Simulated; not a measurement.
# RbH (Fm-3m): converging a phonon calculation

Aim: how dense must the meshes and how high the cutoff be for the phonons of RbH (Fm-3m)?

Program: an electronic-structure code. Level of theory: DFT LDA, scalar-relativistic, plane waves, PAW; PAW set soft_1. Results are calculated unless marked as measured.

Most raw output is cut from this account.

The database entry behind the starting cell differs from later determinations by our own check (0.1 to 0.3 % short, probably kX units), so it need not match the best structure at ambient conditions.

## 1. The starting structure

The structure is cubic, space group Fm-3m (No. 225). Conventional cell: a = 5.790 Å, b = 5.790 Å, c = 5.790 Å, α = 90.00°, β = 90.00°, γ = 90.00°. Rb has 6 H at 2.90 Å nearest. Nearest to H lie 6 Rb at 2.90 Å. Farther neighbours are not listed.

Coordinates:

```cif
data_structure
_symmetry_space_group_name_H-M 'P 1'
_symmetry_Int_Tables_number 1
_cell_length_a 4.0943
_cell_length_b 4.0943
_cell_length_c 4.0943
_cell_angle_alpha 60.000
_cell_angle_beta 60.000
_cell_angle_gamma 60.000
_cell_volume 48.53
loop_
_atom_site_label
_atom_site_type_symbol
_atom_site_fract_x
_atom_site_fract_y
_atom_site_fract_z
_atom_site_occupancy
Rb1 Rb 0.00000 0.00000 0.00000 1
H2 H 0.50000 0.50000 0.50000 1
```

## 2. Relaxing to small forces for the phonons

Phonons need a cell at rest on their own settings, so the relaxation is repeated with tight tolerances on forces and stress, using the mesh and the filling of the phonon run that follows.

input.yaml

```yaml
crystal:
  lattice:
    - [0.0, 2.8950814377, 2.8950814377]
    - [2.8950814377, 0.0, 2.8950814377]
    - [2.8950814377, 2.8950814377, 0.0]
  atoms:
    - { symbol: Rb, position: [0.0, 0.0, 0.0] }
    - { symbol: H, position: [0.5, 0.5, 0.5] }
kpoints:
  mp_grid: { grid: [8, 8, 8] }
hamiltonian:
  xc: lda
  pseudopotentials: { kind: paw, paw: { folder: soft_1 }, xc_functional: pbe }
scf:
  occupations: { method: fixed }
output:
  forces: true
  stress: true
  eigenvalues: true
relax:
  adjacent_minimum: "off"
  f_tol: 0.001
  max_steps: 60
  cell: { stress_tol: 0.01 }
```

Launch:

```sh
dft run input.yaml --threads 4 --pin off --max-ram 10240MiB --backend cpu --events-out ev --progress --plain --runs-dir out
```

Wall time 1 s (4 threads of Arm Neoverse V1, shared host); peak memory 0.34 GiB.

Little changed from the start: no atom moved by 0.005 Å and no cell edge by 0.1 %.

Numbers from this step:

```
pressure           : -0.009656 GPa
gap on the k-mesh  : 2.427 eV
volume per atom    : 24.24 Å³
direct gap on mesh : 2.427 eV
```

The forces vanish by symmetry and the pressure is -0.010 GPa, within the tolerances set. The cell now holds 24.24 Å³/atom.

## 3. Phonons on a q mesh

Stability and thermal properties need the whole zone. Linear response on a 4×4×4 q mesh gives force constants as far as a supercell of that size would, and the tensors from the zone-centre run are typed in so that the long-range dipole term is interpolated apart.

input.yaml

```yaml
crystal:
  lattice:
    - [0.0, 2.8939087476, 2.8939087476]
    - [2.8939087476, 0.0, 2.8939087476]
    - [2.8939087476, 2.8939087476, 0.0]
  atoms:
    - { symbol: Rb, position: [0.0, 0.0, 0.0] }
    - { symbol: H, position: [0.5, 0.5, 0.5] }
kpoints:
  mp_grid: { grid: [8, 8, 8] }
hamiltonian:
  xc: lda
  pseudopotentials: { kind: paw, paw: { folder: soft_1 }, xc_functional: pbe }
scf:
  occupations: { method: fixed }
output:
  eigenvalues: true
phonons:
  method: dfpt
  qmesh: [4, 4, 4]
  temperatures: { t_max: 1000, t_step: 50 }
  qpath:
    path:
      - [[0.0, 0.0, 0.0], [0.5, 0.0, 0.5], [0.625, 0.25, 0.625]]
      - [[0.375, 0.375, 0.75], [0.0, 0.0, 0.0], [0.5, 0.5, 0.5], [0.5, 0.25, 0.75], [0.5, 0.0, 0.5]]
    npoints: 10
  non_analytic_term:
    high_frequency_dielectric_tensor: [[3.1368, 0.0, 0.0], [0.0, 3.1368, 0.0], [0.0, 0.0, 3.1368]]
    born_effective_charges:
      - { species: Rb, tensor: [[1.0316, 0.0, 0.0], [0.0, 1.0316, 0.0], [0.0, 0.0, 1.0316]] }
      - { species: H, tensor: [[-1.0316, 0.0, 0.0], [0.0, -1.0316, 0.0], [0.0, 0.0, -1.0316]] }
    source: "zone-centre run at this cell"
```

It took 41 s on 4 threads; peak memory 0.73 GiB.

This step gave:

| Item | Value |
| --- | --- |
| sum-rule residual before enforcement | 8.81e-5 eV/Å² |
| lowest frequency on the path | 0 cm⁻¹ |
| point group | m-3m |
| highest frequency on the path or at a solved wavevector | 759.9 cm⁻¹ |
| mean frequency | 329.9 cm⁻¹ |
| Debye temperature (second moment) | 793 K |
| logarithmic mean frequency | 191.9 cm⁻¹ |
| highest optical mode at the zone centre (no LO-TO term) | 481.3 cm⁻¹ |
| lowest optical zone-centre mode | 481.3 cm⁻¹ |
| lowest mode on the q mesh (acoustic modes at Γ apart) | 38.34 cm⁻¹ |
| zero-point energy per atom | 61.35 meV |
| heat capacity at 300 K | 18.99 J/(mol atoms K) |
| vibrational entropy at 300 K | 30.61 J/(mol atoms K) |
| edges of the widest gap between branches, on path and mesh | 95.4, 481.3 cm⁻¹ |

Frequencies (cm⁻¹) solved at each irreducible wavevector; negative means imaginary. Frequencies by wavevector, by row:

| q in reciprocal lattice units | star | mode 1 | mode 2 | mode 3 | mode 4 | mode 5 | mode 6 |
| --- | --- | --- | --- | --- | --- | --- | --- |
| 0 0 0 | 1 | 0 | 0 | 0 | 481.3 | 481.3 | 481.3 |
| 0 0 0.25 | 8 | 43 | 43 | 66.2 | 521.1 | 521.1 | 759.6 |
| 0 0 -0.5 | 4 | 57 | 57 | 95.4 | 555.7 | 555.7 | 758.5 |
| 0 0.25 0.25 | 6 | 38.3 | 38.3 | 78.7 | 511.8 | 511.8 | 712.1 |
| 0 0.25 -0.5 | 24 | 55 | 67.9 | 87.2 | 541 | 565.6 | 678.2 |
| 0 0.25 -0.25 | 12 | 56.9 | 62.8 | 83.5 | 550.2 | 550.2 | 718.1 |
| 0 -0.5 -0.5 | 3 | 51.2 | 51.2 | 92.2 | 525.5 | 525.5 | 608.9 |
| 0.25 -0.5 -0.25 | 6 | 66.6 | 77 | 77 | 574.5 | 574.5 | 611.8 |

Interpolated from a 4×4×4 q mesh, with the LO-TO term (at Γ the limit along the path; where Γ stands inside the path, tables give the limit on arrival). Phonon branches along the path, in cm⁻¹:

| point | branch 1 | branch 2 | branch 3 | branch 4 | branch 5 | branch 6 |
| --- | --- | --- | --- | --- | --- | --- |
| Γ | 0 | 0 | 0 | 481 | 481 | 760 |
| halfway | 38 | 38 | 79 | 512 | 512 | 712 |
| X | 51 | 51 | 92 | 526 | 526 | 609 |
| halfway | 53 | 60 | 90 | 530 | 557 | 605 |
| U | 57 | 74 | 84 | 542 | 592 | 624 |
| jump to K | 57 | 74 | 84 | 542 | 592 | 624 |
| halfway | 48 | 51 | 74 | 530 | 534 | 740 |
| Γ | 0 | 0 | 0 | 481 | 481 | 760 |
| halfway | 43 | 43 | 66 | 521 | 521 | 760 |
| L | 57 | 57 | 95 | 556 | 556 | 758 |
| halfway | 59 | 69 | 88 | 555 | 565 | 702 |
| W | 67 | 77 | 77 | 574 | 574 | 612 |
| halfway | 60 | 61 | 88 | 543 | 571 | 600 |
| X | 51 | 51 | 92 | 526 | 526 | 609 |

Symmetry leaves 8 wavevectors to solve. The lowest mode among them, the acoustic zeros apart, lies at q = (0, 0.25, 0.25) and is real, 38.3 cm⁻¹.

## 4. Another q mesh, q mesh 2×2×2

The q mesh is changed to 2×2×2, to see how far the force constants must reach.

input.yaml, as its differences from that of step 3:

```diff
@@ -19,3 +19,3 @@
   method: dfpt
-  qmesh: [4, 4, 4]
+  qmesh: [2, 2, 2]
   temperatures: { t_max: 1000, t_step: 50 }
```

It took 7.5 s on 4 threads; peak memory 0.45 GiB; 28 s of CPU time.

This step gave:

```
mean frequency                                        : 328.8 cm⁻¹
Debye temperature (second moment)                     : 790 K
logarithmic mean frequency                            : 191.1 cm⁻¹
lowest mode on the q mesh (acoustic modes at Γ apart) : 51.17 cm⁻¹
zero-point energy per atom                            : 61.15 meV
heat capacity at 300 K                                : 19.01 J/(mol atoms K)
vibrational entropy at 300 K                          : 30.69 J/(mol atoms K)
```

Frequencies (cm⁻¹) solved at each irreducible wavevector; negative means imaginary. Frequencies by wavevector, by row:

```csv
q in reciprocal lattice units,star,mode 1,mode 2,mode 3,mode 4,mode 5,mode 6
0 0 0,1,0,0,0,481.3,481.3,481.3
0 0 -0.5,4,57,57,95.4,555.7,555.7,758.5
0 -0.5 -0.5,3,51.2,51.2,92.2,525.5,525.5,608.9
```

Interpolated from a 2×2×2 q mesh, rough between the solved points, with the LO-TO term (at Γ the limit along the path; where Γ stands inside the path, tables give the limit on arrival). The phonon branches at the labelled points (cm⁻¹):

| point | branch 1 | branch 2 | branch 3 | branch 4 | branch 5 | branch 6 |
| --- | --- | --- | --- | --- | --- | --- |
| Γ | 0 | 0 | 0 | 481 | 481 | 760 |
| halfway | 38 | 38 | 78 | 529 | 529 | 708 |
| X | 51 | 51 | 92 | 526 | 526 | 609 |
| halfway | 53 | 59 | 90 | 528 | 547 | 608 |
| U | 56 | 74 | 83 | 532 | 598 | 604 |
| jump to K | 56 | 74 | 83 | 532 | 598 | 604 |
| halfway | 47 | 52 | 75 | 519 | 553 | 735 |
| Γ | 0 | 0 | 0 | 481 | 481 | 760 |
| halfway | 43 | 43 | 67 | 520 | 520 | 759 |
| L | 57 | 57 | 95 | 556 | 556 | 758 |
| halfway | 59 | 67 | 88 | 545 | 573 | 688 |
| W | 67 | 75 | 75 | 564 | 585 | 585 |
| halfway | 60 | 60 | 88 | 545 | 548 | 605 |
| X | 51 | 51 | 92 | 526 | 526 | 609 |

The mean frequency is 328.8 cm⁻¹, -1.1 cm⁻¹ against the base run.

The highest branch reaches 760 cm⁻¹ on this path, at Γ. No branch goes imaginary on this path.

## 5. Another q mesh, k-mesh 9×9×9, q mesh 3×3×3

The q mesh is changed to 3×3×3, to see how far the force constants must reach; the k mesh is 9×9×9, against 8×8×8 in the base run, so that the q mesh divides it.

input.yaml, as its differences from that of step 4:

```diff
@@ -9,3 +9,3 @@
 kpoints:
-  mp_grid: { grid: [8, 8, 8] }
+  mp_grid: { grid: [9, 9, 9] }
 hamiltonian:
@@ -19,3 +19,3 @@
   method: dfpt
-  qmesh: [2, 2, 2]
+  qmesh: [3, 3, 3]
   temperatures: { t_max: 1000, t_step: 50 }
```

It took 24 s on 4 threads; peak memory 0.64 GiB.

Frequencies (cm⁻¹) solved at each irreducible wavevector; negative means imaginary. Frequencies by wavevector, by row:

| q in reciprocal lattice units | star | mode 1 | mode 2 | mode 3 | mode 4 | mode 5 | mode 6 |
| --- | --- | --- | --- | --- | --- | --- | --- |
| 0 0 0 | 1 | 0 | 0 | 0 | 481.3 | 481.3 | 481.3 |
| 0 0 0.3333 | 8 | 50.9 | 50.9 | 81.8 | 539 | 539 | 759.2 |
| 0 0.3333 0.3333 | 6 | 45.5 | 45.5 | 89.1 | 520.4 | 520.4 | 670.7 |
| 0 0.3333 -0.3333 | 12 | 58.5 | 78.7 | 81.1 | 549 | 580 | 661.8 |

The mean frequency is 329.8 cm⁻¹, -0.1 cm⁻¹ against the base run, whose k mesh differs too.

## 6. Another q mesh, k-mesh 12×12×12, q mesh 6×6×6

The q mesh is changed to 6×6×6, to see how far the force constants must reach; the k mesh is 12×12×12, against 8×8×8 in the base run, so that the q mesh divides it.

input.yaml, as its differences from that of step 5:

```diff
@@ -9,3 +9,3 @@
 kpoints:
-  mp_grid: { grid: [9, 9, 9] }
+  mp_grid: { grid: [12, 12, 12] }
 hamiltonian:
@@ -19,3 +19,3 @@
   method: dfpt
-  qmesh: [3, 3, 3]
+  qmesh: [6, 6, 6]
   temperatures: { t_max: 1000, t_step: 50 }
```

The job ended after 6.3 min (4 threads; peak memory 1.7 GiB).

Frequencies (cm⁻¹) solved at each irreducible wavevector; negative means imaginary. Frequencies by wavevector, by row:

```csv
q in reciprocal lattice units,star,mode 1,mode 2,mode 3,mode 4,mode 5,mode 6
0 0 0,1,0,0,0,481.3,481.3,481.3
0 0 0.1667,8,31.6,31.6,46.4,502,502,759.8
0 0 0.3333,8,50.9,50.9,81.8,539,539,759.2
0 0 -0.5,4,57,57,95.4,555.7,555.7,758.5
0 0.1667 0.1667,6,28.1,28.1,59.5,499.3,499.3,740.5
0 0.1667 0.3333,24,44.7,51,78.6,523.3,532.9,726.3
0 0.1667 -0.5,24,56.2,64.8,90.2,548.5,562,720.7
0 0.1667 -0.3333,24,57,61.1,87,551.6,551.6,729.2
0 0.1667 -0.1667,12,43.1,47.8,69.2,518.5,529.2,746.5
0 0.3333 0.3333,6,45.5,45.5,89.1,520.4,520.4,670.7
0 0.3333 -0.5,24,53.4,63.2,88.9,533.4,560.7,634.8
0 0.3333 -0.3333,12,58.5,78.7,81.1,549,580,661.8
0 -0.5 -0.5,3,51.2,51.2,92.2,525.5,525.5,609
0.1667 0.3333 -0.5,24,58.3,60.3,85.4,544.2,551.2,688.1
0.1667 0.3333 -0.3333,24,61.6,73.2,84,557.5,570,663.4
0.1667 -0.5 -0.3333,12,63.7,66.4,85.3,552.2,593.2,593.2
```

The mean frequency is 329.9 cm⁻¹, +0.0 cm⁻¹ against the base run, whose k mesh differs too.

## 7. Comparing the runs

Times are for 4 threads of Arm Neoverse V1, shared host. The runs compared:

```
no.  q mesh    k-mesh  mean frequency (cm⁻¹)  zero-point energy per atom (meV)  lowest frequency on the path (cm⁻¹)     time  memory (GiB)
  1   2×2×2     8×8×8                  328.8                             61.15                                    0    7.5 s          0.45
  2   3×3×3     9×9×9                  329.8                             61.33                                    0     24 s          0.64
  3   6×6×6  12×12×12                  329.9                             61.35                                    0  6.3 min           1.7
```

The phonon density of states has structure finer than the step of the table below, so its rows give means over 25 cm⁻¹, whole bins alone (the curve runs from 5 to 765 cm⁻¹). Peaks (cm⁻¹: height): 2×2×2, 8×8×8 55.0: 0.0958, 85.0: 0.0682, 535.0: 0.0520; 3×3×3, 9×9×9 55.0: 0.0934, 85.0: 0.0655, 555.0: 0.0456; 6×6×6, 12×12×12 55.0: 0.0938, 85.0: 0.0677, 555.0: 0.0491.

The runs together. Phonon density of states against wavenumber; means over each step; values in 1/cm⁻¹/cell:

```
wavenumber (cm⁻¹)  2×2×2, 8×8×8  3×3×3, 9×9×9  6×6×6, 12×12×12
               25       0.00677       0.00702          0.00654
               50        0.0538        0.0521           0.0524
               75        0.0451        0.0457           0.0466
              100        0.0141        0.0149           0.0142
              125             0             0                0
              150             0             0                0
              175             0             0                0
              200             0             0                0
              225             0             0                0
              250             0             0                0
              275             0             0                0
              300             0             0                0
              325             0             0                0
              350             0             0                0
              375             0             0                0
              400             0             0                0
              425             0             0                0
              450             0             0                0
              475        3.9e-4        7.3e-4           5.1e-4
              500       0.00403       0.00649          0.00556
              525        0.0237        0.0192           0.0203
              550        0.0341        0.0367           0.0385
              575        0.0153        0.0165           0.0143
              600       0.00532       0.00322          0.00250
              625       0.00527       0.00384          0.00411
              650       0.00513       0.00442          0.00472
              675       0.00556       0.00508          0.00556
              700       0.00622       0.00597          0.00662
              725       0.00727       0.00762          0.00814
              750       0.00729       0.00944          0.00860
```

The runs together, line C_V. The C_V by temperature; values in J/mol-atom/K:

| temperature (K) | 2×2×2, 8×8×8 | 3×3×3, 9×9×9 | 6×6×6, 12×12×12 |
| --- | --- | --- | --- |
| 0 | 0 | 0 | 0 |
| 50 | 9.38 | 9.35 | 9.35 |
| 100 | 11.8 | 11.8 | 11.8 |
| 150 | 13.6 | 13.5 | 13.5 |
| 200 | 15.6 | 15.6 | 15.6 |
| 250 | 17.5 | 17.5 | 17.5 |
| 300 | 19.0 | 19.0 | 19.0 |
| 350 | 20.2 | 20.2 | 20.1 |
| 400 | 21.1 | 21.0 | 21.0 |
| 450 | 21.7 | 21.7 | 21.7 |
| 500 | 22.3 | 22.2 | 22.2 |
| 550 | 22.7 | 22.7 | 22.7 |
| 600 | 23.0 | 23.0 | 23.0 |
| 650 | 23.3 | 23.2 | 23.2 |
| 700 | 23.5 | 23.5 | 23.5 |
| 750 | 23.6 | 23.6 | 23.6 |
| 800 | 23.8 | 23.8 | 23.8 |
| 850 | 23.9 | 23.9 | 23.9 |
| 900 | 24.0 | 24.0 | 24.0 |
| 950 | 24.1 | 24.1 | 24.1 |
| 1000 | 24.2 | 24.2 | 24.2 |

## 8. Another k mesh, k-mesh 2×2×2, q mesh 2×2×2

The k mesh is changed to 2×2×2 on a small fixed q mesh, to find the coarsest that serves.

input.yaml, the sections that differ from step 6:

```yaml
kpoints:
  mp_grid: { grid: [2, 2, 2] }
phonons:
  method: dfpt
  dielectric: true
  rigid_motions: translations
  qmesh: [2, 2, 2]
  temperatures: { t_max: 1000, t_step: 50 }
  qpath:
    path:
      - [[0.0, 0.0, 0.0], [0.5, 0.0, 0.5], [0.625, 0.25, 0.625]]
      - [[0.375, 0.375, 0.75], [0.0, 0.0, 0.0], [0.5, 0.5, 0.5], [0.5, 0.25, 0.75], [0.5, 0.0, 0.5]]
    npoints: 10
# crystal, hamiltonian, scf, output: as in step 6
```

The job ended after 4.5 s (4 threads; peak memory 0.35 GiB).

The run finished; it serves as a test, and its numbers are not taken as the result.

## 9. Another k mesh, k-mesh 4×4×4, q mesh 2×2×2

The k mesh is changed to 4×4×4 on a small fixed q mesh, to find the coarsest that serves.

input.yaml, as its differences from that of step 8:

```diff
@@ -9,3 +9,3 @@
 kpoints:
-  mp_grid: { grid: [2, 2, 2] }
+  mp_grid: { grid: [4, 4, 4] }
 hamiltonian:
```

It took 4.7 s on 4 threads; peak memory 0.35 GiB; 15 s of CPU time.

The run finished; it serves as a test, and its numbers are not taken as the result.

## 10. Another k mesh, k-mesh 6×6×6, q mesh 2×2×2

The k mesh is changed to 6×6×6 on a small fixed q mesh, to find the coarsest that serves.

input.yaml, as its differences from that of step 9:

```diff
@@ -9,3 +9,3 @@
 kpoints:
-  mp_grid: { grid: [4, 4, 4] }
+  mp_grid: { grid: [6, 6, 6] }
 hamiltonian:
```

The job ended after 7 s (4 threads; peak memory 0.42 GiB).

The highest optical mode at the zone centre (no LO-TO term) is 481.2 cm⁻¹, -0.2 cm⁻¹ against the base run.

## 11. Another k mesh, q mesh 2×2×2

The k mesh is changed to 8×8×8 on a small fixed q mesh, to find the coarsest that serves.

input.yaml, as its differences from that of step 10:

```diff
@@ -9,3 +9,3 @@
 kpoints:
-  mp_grid: { grid: [6, 6, 6] }
+  mp_grid: { grid: [8, 8, 8] }
 hamiltonian:
```

Wall time 12 s (4 threads); peak memory 0.45 GiB.

Frequencies (cm⁻¹) solved at each irreducible wavevector; negative means imaginary. Frequencies by wavevector, by row:

```
q in reciprocal lattice units  star  mode 1  mode 2  mode 3  mode 4  mode 5  mode 6
                        0 0 0     1       0       0       0   481.3   481.3   481.3
                     0 0 -0.5     4      57      57    95.4   555.7   555.7   758.5
                  0 -0.5 -0.5     3    51.2    51.2    92.2   525.5   525.5   608.9
```

The highest optical mode at the zone centre (no LO-TO term) is 481.3 cm⁻¹, +0.0 cm⁻¹ against the base run.

## 12. Another k mesh, k-mesh 12×12×12, q mesh 2×2×2

The k mesh is changed to 12×12×12 on a small fixed q mesh, to find the coarsest that serves.

input.yaml, as its differences from that of step 11:

```diff
@@ -9,3 +9,3 @@
 kpoints:
-  mp_grid: { grid: [8, 8, 8] }
+  mp_grid: { grid: [12, 12, 12] }
 hamiltonian:
```

Run time: 28 s. Hardware: 4 threads; peak memory 0.74 GiB.

The highest optical mode at the zone centre (no LO-TO term) is 481.3 cm⁻¹, +0.0 cm⁻¹ against the base run.

## 13. Side by side

Times are for 4 threads of Arm Neoverse V1, shared host. Results by setting:

```csv
no.,k-mesh,lowest mode on the q mesh (acoustic modes at Γ apart) (cm⁻¹),highest frequency on the path or at a solved wavevector (cm⁻¹),time,memory (GiB)
1,6×6×6,51.14,759.7,7 s,0.42
2,8×8×8,51.17,759.8,12 s,0.45
3,12×12×12,51.17,759.8,28 s,0.74
```

(Part 1 of 2 ends here.)

[Logs are printed without paths, hosts, clocks, repeated set-up lines and the standing remarks that a program may print on its own settings, such as how far it seeks lower states.]

[Hosts, paths, dates, database ids (printed as entryN), source tags and the programs' standing remarks are cut or masked in the printed files.]
